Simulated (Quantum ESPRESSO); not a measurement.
# GaP (F-43m): potentials for phonons

Wanted: the same phonon run on GaP (F-43m) at several levels.

Calculated with Quantum ESPRESSO 7.5; DFT LDA, scalar-relativistic, plane waves, PseudoDojo norm-conserving pseudopotentials.

**What experiment says.**

For GaP, zinc blende (literature value (Refs. 34, 36)), “Temperature dependence of the optical phonon reflection band in GaP” (2021, arxiv:2105.06662) quotes earlier work: static dielectric constant (static dielectric constant (paper prints symbol eps_inf but compares …) 11.147 [Literature value printed with the symbol eps_inf, but compared with the static constant …]; Raman mode (TO at Gamma) 367.3 cm⁻¹ at 300 K; infrared mode (TO at Gamma) 366.3 ± 0.3 cm⁻¹ at 300 K.

## 1. Starting point

The structure is cubic, space group F-43m (No. 216). The conventional cell has a = 5.451 Å, b = 5.451 Å, c = 5.451 Å, α = 90.00°, β = 90.00°, γ = 90.00°. Nearest to Ga lie 4 P at 2.36 Å. Nearest to P lie 4 Ga at 2.36 Å. Farther neighbours are not listed.

## 2. A first look

A cheap run with smearing and empty bands tells whether the crystal has a gap, which decides between fixed occupations and smearing later on.

Contents of probe.in:

```
&CONTROL
  calculation = 'scf'
  prefix      = 'x'
  outdir      = './tmp'
  pseudo_dir  = './pseudo'
  tprnfor     = .true.
  tstress     = .true.
  verbosity   = 'high'
/
&SYSTEM
  ibrav       = 2
  celldm(1)   = 10.29995224
  nat         = 2
  ntyp        = 2
  ecutwfc     = 80.0
  occupations = 'smearing'
  smearing    = 'gaussian'
  degauss     = 0.01
/
&ELECTRONS
  conv_thr         = 1.0d-07
  mixing_beta      = 0.7
  electron_maxstep = 100
/
ATOMIC_SPECIES
 Ga     69.7230  Ga.upf
 P      30.9738  P.upf
ATOMIC_POSITIONS crystal
 Ga     0.000000000   0.000000000   0.000000000
 P      0.250000000   0.250000000   0.250000000
K_POINTS automatic
 6 6 6 0 0 0
```

Launch:

```console
OMP_NUM_THREADS=1 mpirun -n 8 pw.x -nk 8 -in probe.in > probe.out
```

The program printed:

```text
[banners, grids, parts of the stress and lines that vanish by symmetry left out]
Program PWSCF v.7.5
     bravais-lattice index     =            2
     lattice parameter (alat)  =      10.3000  a.u.
[...]
kinetic-energy cutoff     =      80.0000  Ry
     charge density cutoff     =     320.0000  Ry
     scf convergence threshold =      1.0E-07
[...]
Exchange-correlation= SLA  PW   NOGX NOGC
                           (   1   4   0   0   0   0   0)
[...]
24 Sym. Ops. (no inversion) found
[...]
(     0          1          0      )
                  (     0          0          1      )
[...]
(  0.0000000  1.0000000  0.0000000 )
                  (  0.0000000  0.0000000  1.0000000 )
[...]
(     1          0         -1      )
                  (     0          0         -1      )
[...]
(  0.0000000  1.0000000  0.0000000 )
[...]
(    -1          0          1      )
                  (    -1          0          0      )
[...]
(  0.0000000  0.0000000  1.0000000 )
                  (  0.0000000 -1.0000000  0.0000000 )
[...]
number of k points=    16  Gaussian smearing, width (Ry)=  0.0100
[...]
End of self-consistent calculation
[...]
the Fermi energy is     8.2342 ev
!    total energy              =    -166.69658618 Ry
[...]
convergence has been achieved in   6 iterations
[...]
atom    1 type  1   force =     0.00000000    0.00000000    0.00000000
     atom    2 type  2   force =     0.00000000    0.00000000    0.00000000
[...]
Total force =     0.000000     Total SCF correction =     0.000000
[...]
total   stress  (Ry/bohr**3)                   (kbar)     P=      -29.07
[...]
XML data file, charge density, pseudopotentials, collected wavefunctions

   JOB DONE.
```

Elapsed: 7.4 s, on 8 MPI ranks of Intel Xeon at 2.70GHz, shared host.

Read from the output:

```
volume per atom   : 20.24 Å³
pressure          : -2.907 GPa
gap on the k-mesh : 1.498 eV
```

A gap of 1.5 eV opens on this mesh, so the crystal is taken as an insulator; the start stands at -2.9 GPa.

## 3. Relaxing the cell and atoms

The harmonic expansion starts where the forces on the atoms vanish, and stress shifts the frequencies, so cell and atoms are relaxed with tight thresholds.

Contents of relax.in:

```
&CONTROL
  calculation   = 'vc-relax'
  prefix        = 'x'
  outdir        = './tmp'
  pseudo_dir    = './pseudo'
  tprnfor       = .true.
  tstress       = .true.
  forc_conv_thr = 2.0d-05
  etot_conv_thr = 1.0d-07
  nstep         = 40
/
&SYSTEM
  ibrav       = 2
  celldm(1)   = 10.29995224
  nat         = 2
  ntyp        = 2
  ecutwfc     = 80.0
  occupations = 'fixed'
  nbnd        = 11
/
&ELECTRONS
  conv_thr         = 1.0d-11
  mixing_beta      = 0.7
  electron_maxstep = 100
/
&IONS
/
&CELL
  press_conv_thr = 0.2
/
ATOMIC_SPECIES
 Ga     69.7230  Ga.upf
 P      30.9738  P.upf
ATOMIC_POSITIONS crystal
 Ga     0.000000000   0.000000000   0.000000000
 P      0.250000000   0.250000000   0.250000000
K_POINTS automatic
 10 10 10 0 0 0
```

Launch:

```console
OMP_NUM_THREADS=1 mpirun -n 8 pw.x -nk 8 -in relax.in > relax.out
```

The program printed:

```text
[banners, grids, parts of the stress and lines that vanish by symmetry left out]
[banner, memory and clock lines left out]
Program PWSCF v.7.5

[...]
kinetic-energy cutoff     =      80.0000  Ry
     charge density cutoff     =     320.0000  Ry
     scf convergence threshold =      1.0E-11
[...]
energy convergence thresh.=      1.0E-07
     force convergence thresh. =      2.0E-05
     press convergence thresh. =      2.0E-01
     Exchange-correlation= SLA  PW   NOGX NOGC
                           (   1   4   0   0   0   0   0)
[...]
24 Sym. Ops. (no inversion) found
[...]
number of k points=    47
[...]
End of self-consistent calculation
[...]
highest occupied, lowest unoccupied level (ev):     7.3584    8.8206
!    total energy              =    -166.69789171 Ry
[...]
convergence has been achieved in  10 iterations
[...]
atom    1 type  1   force =     0.00000000    0.00000000   -0.00000000
     atom    2 type  2   force =     0.00000000    0.00000000   -0.00000000
     Total force =     0.000000     Total SCF correction =     0.000000
[...]
total   stress  (Ry/bohr**3)                   (kbar)     P=      -29.30
[...]
number of bfgs steps    =   0
[...]
CELL_PARAMETERS (alat= 10.29995224)
[...]
ATOMIC_POSITIONS (crystal)
Ga              -0.0000000000       -0.0000000000        0.0000000000
P                0.2500000000        0.2500000000        0.2500000000
[...]
New effective cutoffs (rho, wfc):  322.86   80.79
[...]
End of self-consistent calculation
[...]
highest occupied, lowest unoccupied level (ev):     7.5560    8.9949
!    total energy              =    -166.69853726 Ry
[...]
convergence has been achieved in   7 iterations
[...]
atom    1 type  1   force =     0.00000000    0.00000000    0.00000000
     atom    2 type  2   force =     0.00000000   -0.00000000    0.00000000
     Total force =     0.000000     Total SCF correction =     0.000000
[...]
total   stress  (Ry/bohr**3)                   (kbar)     P=      -17.31
[...]
number of bfgs steps    =   1
[...]
CELL_PARAMETERS (alat= 10.29995224)
[...]
ATOMIC_POSITIONS (crystal)
Ga              -0.0000000000        0.0000000000        0.0000000000
P                0.2500000000        0.2500000000        0.2500000000
[...]
New effective cutoffs (rho, wfc):  327.46   81.95
[...]
End of self-consistent calculation
[...]
highest occupied, lowest unoccupied level (ev):     7.8414    9.2453
!    total energy              =    -166.69885540 Ry
[...]
convergence has been achieved in   9 iterations
[...]
atom    1 type  1   force =    -0.00000000    0.00000000   -0.00000000
     atom    2 type  2   force =     0.00000000   -0.00000000    0.00000000
     Total force =     0.000000     Total SCF correction =     0.000000
[...]
total   stress  (Ry/bohr**3)                   (kbar)     P=        1.09
[...]
number of bfgs steps    =   2
[...]
CELL_PARAMETERS (alat= 10.29995224)
[...]
ATOMIC_POSITIONS (crystal)
[...]
New effective cutoffs (rho, wfc):  327.19   81.88
[...]
End of self-consistent calculation
[...]
highest occupied, lowest unoccupied level (ev):     7.8245    9.2305
!    total energy              =    -166.69885657 Ry
[...]
convergence has been achieved in   7 iterations
[...]
atom    1 type  1   force =    -0.00000000    0.00000000    0.00000000
     atom    2 type  2   force =    -0.00000000   -0.00000000   -0.00000000
     Total force =     0.000000     Total SCF correction =     0.000000
[...]
total   stress  (Ry/bohr**3)                   (kbar)     P=       -0.04
[...]
number of bfgs steps    =   3
[...]
small trust_radius: resetting bfgs history
[...]
CELL_PARAMETERS (alat= 10.29995224)
[...]
ATOMIC_POSITIONS (crystal)
[...]
New effective cutoffs (rho, wfc):  327.20   81.88
[...]
End of self-consistent calculation
[...]
highest occupied, lowest unoccupied level (ev):     7.8248    9.2308
!    total energy              =    -166.69885657 Ry
[...]
convergence has been achieved in   4 iterations
[...]
atom    1 type  1   force =     0.00000000    0.00000000    0.00000000
     atom    2 type  2   force =     0.00000000    0.00000000   -0.00000000
     Total force =     0.000000     Total SCF correction =     0.000000
[...]
total   stress  (Ry/bohr**3)                   (kbar)     P=       -0.02
[...]
bfgs converged in   5 scf cycles and   4 bfgs steps
[...]
End of BFGS Geometry Optimization
     Final enthalpy           =    -166.6988565691 Ry
     File ./tmp/x.bfgs deleted, as requested
[...]
CELL_PARAMETERS (alat= 10.29995224)
[...]
ATOMIC_POSITIONS (crystal)
Ga               0.0000000000       -0.0000000000        0.0000000000
P                0.2500000000        0.2500000000        0.2500000000
[...]
Final scf calculation at the relaxed structure.
[...]
kinetic-energy cutoff     =      80.0000  Ry
     charge density cutoff     =     320.0000  Ry
     scf convergence threshold =      1.0E-13
[...]
press convergence thresh. =      2.0E-01
     Exchange-correlation= SLA  PW   NOGX NOGC
                           (   1   4   0   0   0   0   0)
[...]
24 Sym. Ops. (no inversion) found
[...]
number of k points=    47
[...]
End of self-consistent calculation
[...]
highest occupied, lowest unoccupied level (ev):     7.8248    9.2308
!    total energy              =    -166.69884460 Ry
[...]
convergence has been achieved in  12 iterations
[...]
atom    1 type  1   force =     0.00000000    0.00000000    0.00000000
     atom    2 type  2   force =     0.00000000    0.00000000   -0.00000000
     Total force =     0.000000     Total SCF correction =     0.000000
[...]
total   stress  (Ry/bohr**3)                   (kbar)     P=       -0.20
[...]
XML data file, charge density, pseudopotentials, collected wavefunctions
```

Elapsed: 50 s, on 8 MPI ranks.

Step by step:

```
step  energy less that of the first step (eV)  largest force (eV/Å)  pressure (GPa)  volume (Å³)
   1                                   0.0000                0.0000           -2.93        40.48
   2                                  -0.0088                0.0000           -1.73        39.88
   3                                  -0.0131                0.0000            0.11        39.04
   4                                  -0.0131                0.0000            0.00        39.09
   5                                  -0.0131                0.0000            0.00        39.09
   6                                  -0.0130                0.0000           -0.02        39.09
```

```
conventional cell, symmetrised  before  after  change
                         a (Å)   5.451  5.387  -1.2 %
                         b (Å)   5.451  5.387  -1.2 %
                         c (Å)   5.451  5.387  -1.2 %
              volume (Å³/atom)   20.24  19.54  -3.4 %
```

The relaxed structure:

```xyz
2
Lattice="-2.6937 0.0000 2.6937 0.0000 2.6937 2.6937 -2.6937 2.6937 0.0000" Properties=species:S:1:pos:R:3 pbc="T T T"
Ga    0.0000    0.0000    0.0000
P    -1.3468    1.3468    1.3468
```

The last row of the table of steps is pw.x's closing run on a basis chosen anew for the final cell, so its energy can jump.

Numbers from this step:

| Property | Result |
| --- | --- |
| volume per atom | 19.54 Å³ |
| pressure | -0.02 GPa |
| gap on the k-mesh | 1.406 eV |

The volume changes by -3.4 % from the cell with which this run began.

## 4. Ground state

The response is built on this ground state, so it is converged far tighter than an energy would need. With a gap, occupations are fixed, which also allows the response to an electric field.

Contents of scf.in:

```
&CONTROL
  calculation = 'scf'
  prefix      = 'x'
  outdir      = './tmp'
  pseudo_dir  = './pseudo'
  tprnfor     = .true.
  tstress     = .true.
/
&SYSTEM
  ibrav       = 2
  celldm(1)   = 10.18058648
  nat         = 2
  ntyp        = 2
  ecutwfc     = 80.0
  occupations = 'fixed'
  nbnd        = 11
/
&ELECTRONS
  conv_thr         = 1.0d-12
  mixing_beta      = 0.7
  electron_maxstep = 100
/
ATOMIC_SPECIES
 Ga     69.7230  Ga.upf
 P      30.9738  P.upf
ATOMIC_POSITIONS crystal
 Ga     0.000000000   0.000000000   0.000000000
 P      0.250000000   0.250000000   0.250000000
K_POINTS automatic
 12 12 12 0 0 0
```

Launch:

```console
OMP_NUM_THREADS=1 mpirun -n 8 pw.x -nk 8 -in scf.in > scf.out
```

The program printed:

```text
[banners, grids, parts of the stress and lines that vanish by symmetry left out]
[banner, memory and clock lines left out]
Program PWSCF v.7.5

[...]
kinetic-energy cutoff     =      80.0000  Ry
     charge density cutoff     =     320.0000  Ry
     scf convergence threshold =      1.0E-12
[...]
Exchange-correlation= SLA  PW   NOGX NOGC
                           (   1   4   0   0   0   0   0)
[...]
24 Sym. Ops. (no inversion) found
[...]
number of k points=    72
[...]
End of self-consistent calculation
[...]
highest occupied, lowest unoccupied level (ev):     7.8245    9.2173
!    total energy              =    -166.69887523 Ry
[...]
convergence has been achieved in   9 iterations
[...]
atom    1 type  1   force =     0.00000000    0.00000000    0.00000000
     atom    2 type  2   force =     0.00000000    0.00000000    0.00000000
     Total force =     0.000000     Total SCF correction =     0.000000
[...]
total   stress  (Ry/bohr**3)                   (kbar)     P=       -0.19
[...]
XML data file, charge density, pseudopotentials, collected wavefunctions
```

The job ended after 15 s (8 MPI ranks; 1.9 min of CPU time).

Numbers from this step:

| Quantity | Value |
| --- | --- |
| pressure | -0.019 GPa |
| gap on the k-mesh | 1.393 eV |

The cell stands at -0.019 GPa, close enough for phonons.

(Continued in part 2 of 3.)

[Host names and launcher messages were left out of these logs when they were recorded.]

[Logs are printed without paths, hosts, clocks, repeated set-up lines and the standing remarks that a program may print on its own settings, such as how far it seeks lower states.]

[Hosts, paths, dates, database ids (printed as entryN), source tags and the programs' standing remarks are cut or masked in the printed files.]
